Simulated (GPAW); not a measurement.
## CsPbCl3 (Pm-3m): one start, several treatments of the self-energy

Aim: compare treatments of exchange, screening and correlation for the gap of CsPbCl3 (Pm-3m).

Main program and level: GPAW 26.7.0; PBE and many-body steps on it, plane waves.

Most raw output is cut from this account.

**1. The structure**

Symmetry: Pm-3m, No. 221, cubic system. Conventional cell: a = 5.605 Å, b = 5.605 Å, c = 5.605 Å, α = 90.00°, β = 90.00°, γ = 90.00°. Nearest to Cs lie 12 Cl at 3.96 Å. Pb has 6 Cl at 2.80 Å nearest. Nearest to Cl lie 2 Pb at 2.80 Å and 4 Cs at 3.96 Å. Farther neighbours and most contacts between anions are not listed.

Coordinates:

```
Cs Pb Cl
1.0
     5.60500    0.00000    0.00000
     0.00000    5.60500    0.00000
     0.00000    0.00000    5.60500
Cs Pb Cl
1 1 3
Direct
  0.00000 0.00000 0.00000
  0.50000 0.50000 0.50000
  0.50000 0.50000 0.00000
  0.00000 0.50000 0.50000
  0.50000 0.00000 0.50000
```

The cell and positions come from the Crystallography Open Database and are kept as given unless a step says otherwise. Spin-orbit coupling is left out unless a step names it.

**2. Empty states on the mesh, 4×4×4 mesh, 296 bands**

This step: GPAW 26.7.0; DFT, PBE, plane waves, PAW.

The sums over transitions need many empty states on a uniform mesh; this step solves for them.

Input file run.py:

```python
import json
import numpy as np
from gpaw.mpi import world
from gpaw import GPAW

calc = GPAW('gs.gpw').fixed_density(kpts={'size': (4, 4, 4), 'gamma': True},
    parallel={'domain': 1, 'band': 1},
    txt='nscf.txt')
calc.diagonalize_full_hamiltonian(nbands=296)
calc.write('full.gpw', mode='all')
res = {}
kpts = calc.get_ibz_k_points()
res['kpts'] = kpts
res['eigenvalues'] = [calc.get_eigenvalues(kpt=k) for k in range(len(kpts))]
res['n_electrons'] = calc.get_number_of_electrons()

if world.rank == 0:
    with open('result.json', 'w') as f:
        json.dump(res, f, default=lambda x: x.tolist())
```

The run is started by

```console
mpirun -n 4 gpaw python run.py
```

Elapsed: 96 s, on 4 MPI ranks of Intel Xeon 6975P-C (Granite Rapids), shared host; peak memory 5.3 GiB; 6.4 min of CPU time.

Numbers from this step:

```yaml
gap: 1.868 eV
k_of_the_valence_top: 0.5, 0.5, 0.5
k_of_the_conduction_bottom: 0.5, 0.5, 0.5
least_direct_gap: 1.868 eV
k_points_computed: 10
lowest_point_of_the_top_converged_band_above_the_valence_top: 71.0709 eV
```

On this mesh the gap is 1.868 eV.

**3. G0W0, Godby-Needs plasmon pole**

G0W0 replaces the xc potential by the self-energy, built once from these orbitals. Only a window of levels is corrected, while the sums run over the empty bands that the input names.

This step: G0W0 with a vertex from the rALDA kernel on PBE, plane waves, PAW.

Input file run.py:

```python
import json
import numpy as np
from gpaw.mpi import world
from gpaw.response.g0w0 import G0W0

gw = G0W0('full.gpw',
    filename='gw',
    kpts=[0, 9],
    bands=(20, 24),
    ecut=80,
    nbands=286,
    integrate_gamma='WS',
    ppa=True,
    xc='rALDA',
    fxc_mode=None,
    fxc_modes=['GWP', 'GWS', 'GWG'],
    do_GW_too=True)
gw.calculate()
res = {mode: {k: v for k, v in r.items() if k != 'sigma_eskwn'}
       for mode, r in gw.all_results.items()}

if world.rank == 0:
    with open('result.json', 'w') as f:
        json.dump(res, f, default=lambda x: x.tolist())
```

The run is started by

```console
mpirun -n 4 gpaw python run.py
```

It took 25 min on 4 MPI ranks; peak memory 8.4 GiB.

This step gave:

```
gap with the vertex in the polarisability    : 2.737 eV
gap with the vertex in the self-energy       : 3.103 eV
gap with the vertex in both                  : 3.024 eV
G0W0 gap on the points computed              : 2.844 eV
least direct G0W0 gap on the computed points : 2.844 eV
Z at the valence top                         : 0.8086
Z at the conduction bottom                   : 0.8325
starting gap on the mesh                     : 1.868 eV
k of the valence top                         : 0.5, 0.5, 0.5
k of the conduction bottom                   : 0.5, 0.5, 0.5
```

The gap on the mesh goes from 1.87 eV to 2.84 eV, a correction of +0.98 eV.

**4. G0W0 with rALDA vertex**

run.py: that of step 3 with these lines changed.

```diff
@@ -9,4 +9,4 @@
     bands=(20, 24),
-    ecut=80,
-    nbands=286,
+    ecut=48,
+    nbands=132,
     integrate_gamma='WS',
@@ -14,5 +14,3 @@
     xc='rALDA',
-    fxc_mode=None,
-    fxc_modes=['GWP', 'GWS', 'GWG'],
-    do_GW_too=True)
+    fxc_mode='GWG')
 gw.calculate()
```

The run is started by

```console
mpirun -n 4 gpaw python run.py
```

Run time: 5.2 min. Hardware: 4 MPI ranks; peak memory 4.6 GiB; 21 min of CPU time.

This step gave:

```
quasiparticle gap on the points computed              : 2.875 eV
least direct quasiparticle gap on the computed points : 2.875 eV
Z at the valence top                                  : 0.8178
Z at the conduction bottom                            : 0.8434
starting gap on the mesh                              : 1.868 eV
k of the valence top                                  : 0.5, 0.5, 0.5
k of the conduction bottom                            : 0.5, 0.5, 0.5
```

Against G0W0 in GPAW (4×4×4 mesh, 286 bands, screening to 80 eV, Godby-Needs plasmon pole), the gap moves by +0.031 eV.

**5. Side by side**

Times are wall times on 4 MPI ranks of Intel Xeon 6975P-C (Granite Rapids), shared host, good to a factor of about two.

```tsv
run	mesh	bands	screening cutoff (eV)	DFT gap (eV)	gap on the mesh (eV)	direct (eV)	time
G0W0, Godby-Needs plasmon pole	4×4×4	286	80	1.868	2.844	2.844	25 min
G0W0 with rALDA vertex	4×4×4	132	48	1.868	2.875	2.875	5.2 min
```

**6. Outcome**

```
G0W0, Godby-Needs plasmon pole : 2.844 eV
G0W0 with rALDA vertex         : 2.875 eV
known limits                   : not at the basis limit; no spin-orbit coupling
```

**Reading.** G0W0 with rALDA vertex: +0.031 eV against G0W0, Godby-Needs plasmon pole, at other bands or cutoff, so not like for like. With the rALDA kernel as a vertex the gap is 2.74 eV (in the polarisability), 3.10 eV (in the self-energy) and 3.02 eV (in both), against 2.84 eV without. Bands and cutoff are finite, so the gap is not at the basis limit. The miss can reach some tenths of an eV and take either sign; the mesh is an error of its own. These stock PAW sets were not made for GW. In the G0W0 runs levels were corrected at 2 k points alone, so a gap called «on the mesh» is the least over those, and an edge elsewhere would be missed. Where an edge is built on 6p states of lead, bismuth or thallium, scalar-relativistic gaps usually stand too wide, by a few tenths to over one eV. This is the ideal cubic cell; many perovskites, halides above all, are cubic only on average, and local tilts or off-centring can widen the gap. The many-body steps are scalar-relativistic: spin-orbit coupling is not in them.

[Paths, hosts, dates, memory and timing lines, banners, echoed tables and standing remarks are left out of the program output.]

[Logs are printed without paths, hosts, clocks, repeated set-up lines and the standing remarks that a program may print on its own settings, such as how far it seeks lower states.]

[Runs of the session that timed out or met a known fault of the program may be left out.]

[Hosts, paths, dates, database ids (printed as entryN), source tags and the programs' standing remarks are cut or masked in the printed files.]
